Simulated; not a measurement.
# Sharvin conductance of Al (Fm-3m), part 2 of 2

Is Al (Fm-3m) a good ballistic conductor?

unnamed code; plane-wave DFT, PBE, JTH PAW files; ballistic transport by layer matching (Landauer), zero bias.

So far, lead conductance per cell (G₀): step 3 (current along the normal of (100)) 1.62.

## 6. Sums over the Fermi surface

This step: plane-wave DFT, PBE, JTH PAW files; ballistic transport by layer matching (Landauer), zero bias; Drude sums at 300 K from the states by energy.

Numbers from this step:

- neutral level: 0.01739 eV from the run's Fermi level
- DOS at the Fermi level: 0.4096 states/eV a cell
- DOS at the Fermi level per atom: 0.4096 states/eV an atom
- plasma energies: 12.47, 12.47, 12.47 eV
- r.m.s. Fermi speed: 1553235 m/s
- resistivity × relaxation time, principal values: 3.15e-22, 3.15e-22, 3.15e-22 Ω m s
- resistivity × relaxation time: 3.15e-22 Ω m s

Conductivity over relaxation time, 300 K, Cartesian axes of the cell (S/(m s)):

```
3178550000000000065536                   -407                   -407
                  -407 3178550000000000065536                    407
                  -407                    407 3178550000000000065536
```

Table of density of states, thermal kernel of 300 K by energy, zero at the neutral level; read off at these points:

energy (eV), density of states, thermal kernel of 300 K (states/eV a cell) and a bar from the least value:
```
    -1.50      0.362 
    -1.40      0.369 ###
    -1.35      0.372 ####
    -1.25      0.378 ######
    -1.20      0.380 #######
    -1.10      0.385 #########
    -1.00      0.391 ############
    -0.95      0.396 ##############
    -0.85      0.403 ################
    -0.75      0.395 #############
    -0.70      0.390 ###########
    -0.60      0.381 #######
    -0.55      0.376 ######
    -0.45      0.377 ######
    -0.35      0.386 #########
    -0.30      0.388 ##########
    -0.20      0.392 ############
    -0.10      0.399 ###############
    -0.05      0.406 ##################
     0.00      0.410 ###################
     0.05      0.412 ####################
     0.10      0.414 #####################
     0.20      0.419 #######################
     0.30      0.421 ########################
     0.35      0.421 ########################
     0.45      0.422 ########################
     0.55      0.422 ########################
     0.60      0.422 ########################
     0.70      0.422 ########################
     0.75      0.422 ########################
     0.85      0.422 ########################
     0.95      0.421 ########################
     1.00      0.421 ########################
     1.10      0.424 #########################
     1.20      0.428 ###########################
     1.25      0.430 ###########################
     1.35      0.433 ############################
     1.40      0.434 #############################
     1.50      0.436 ##############################
```

The squared plasma energy, xx = yy = zz by chemical potential, zero at the neutral level:

| chemical potential (eV) | squared plasma energy, xx = yy = zz (eV²) |
| --- | --- |
| -1.50 | 131 |
| -1.35 | 135 |
| -1.20 | 139 |
| -1.05 | 143 |
| -0.95 | 145 |
| -0.80 | 148 |
| -0.65 | 148 |
| -0.50 | 147 |
| -0.35 | 147 |
| -0.20 | 149 |
| -0.05 | 154 |
| 0.00 | 156 |
| 0.05 | 157 |
| 0.20 | 163 |
| 0.35 | 168 |
| 0.50 | 173 |
| 0.65 | 177 |
| 0.80 | 181 |
| 0.95 | 184 |
| 1.05 | 186 |
| 1.20 | 189 |
| 1.35 | 193 |
| 1.50 | 197 |

The last column is rho x lambda for a spherical Fermi surface alone. Sharvin, by row:

| run | G per area (S/m²) | 0.75 / (G per area) (Ω m²) |
| --- | --- | --- |
| hkl100 | 1.53e15 | 4.89e-16 |
| hkl110 | 1.47e15 | 5.10e-16 |
| hkl111 | 1.48e15 | 5.08e-16 |

## 7. Current along the normal of (100), with changed settings

A repeat with a deliberate mistake in the input, to see how the program answers it.

This step: plane-wave DFT, PBE, JTH PAW files; ballistic transport by layer matching (Landauer), zero bias; changed: output.transmission.e_range = [-80, 80], output.transmission.de = 5, scf.max_iter = 100.

System of this step: Al. The structure is cubic, space group Fm-3m (No. 225). Conventional cell: a = 4.050 Å, b = 4.050 Å, c = 4.050 Å, α = 90.00°, β = 90.00°, γ = 90.00°. Nearest to Al lie 12 Al at 2.86 Å. built on the (1 0 0) plane.

Contents of input.yaml:

```yaml
crystal:
  lattice:
    - [2.8635066922, 0.0, 0.0]
    - [0.0, 2.8635066922, 0.0]
    - [0.0, 0.0, 4.04961]
  atoms:
    - { symbol: Al, position: [0.0, 0.0, 0.0] }
    - { symbol: Al, position: [0.5, 0.5, 0.5] }
hamiltonian:
  xc: pbe
  pseudopotentials: { kind: paw, source: jth }
scf:
  occupations: { method: fermi_dirac, width: 0.1 }
  max_iter: 100
kpoints:
  mp_grid: { grid: [14, 14, 10] }
output:
  transmission: { leads: [[0, 0]], kmesh: [28, 28], e_range: [-80, 80], de: 5 }
```

Launch:

```console
$ dft run input.yaml --threads 2 --pin off --max-ram 4096MiB --backend cpu --events-out ev --progress --plain --runs-dir out
```

Wall time 0.03 s (2 threads of Arm Neoverse V2, shared host); peak memory 0.075 GiB.

The program refused the input before any cycle.

The program's message: “Error: inconsistent input (output.transmission.e_range, basis.ecutwfc): energies over 71 eV from the Fermi level are not served at this cutoff: ask for nearer ones, or raise it”

The change that led to it: output.transmission.e_range = [-80, 80] and output.transmission.de = 5.

## 8. What came out

| Item | Value |
| --- | --- |
| Sharvin conductance along the normal of (100) | 1.5e15 S/m² |
| Sharvin conductance along the normal of (110) | 1.5e15 S/m² |
| Sharvin conductance along the normal of (111) | 1.5e15 S/m² |
| DOS at the Fermi level per atom | 0.410 states/eV an atom |
| r.m.s. Fermi speed | 1.6e6 m/s |
| resistivity × relaxation time | 3.1e-22 Ω m s |

In words: Al (Fm-3m) conducts ballistically at 1.5 to 1.5×10¹⁵ S/m², above copper's free-electron value, G0 k_F²/4π = 1.14×10¹⁵ S/m² for k_F = 1.36 Å⁻¹. The mean over these directions is 1.5×10¹⁵ S/m²; for a spherical Fermi surface 3/(4 G/A) would give ρλ = 5.0×10⁻¹⁶ Ω m², and narrow wires want a small ρλ. The best direction conducts 4.3 % more than the worst; with an error estimate of up to 5.6 % on each value, that isn't resolved. With the measured resistivity, 2.733 µΩ cm at 300 K (CRC Handbook of Chemistry and Physics, 84th ed., 2003, Electrical Resistivity of Pure Metals), ρτ gives a relaxation time of 12 fs and a mean free path near 18 nm. A ballistic conductance counts channels; it says nothing of how often electrons scatter.

[Logs are printed without paths, hosts, clocks, repeated set-up lines and the standing remarks that a program may print on its own settings, such as how far it seeks lower states.]

[Hosts, paths, dates, database ids (printed as entryN), source tags and the programs' standing remarks are cut or masked in the printed files.]
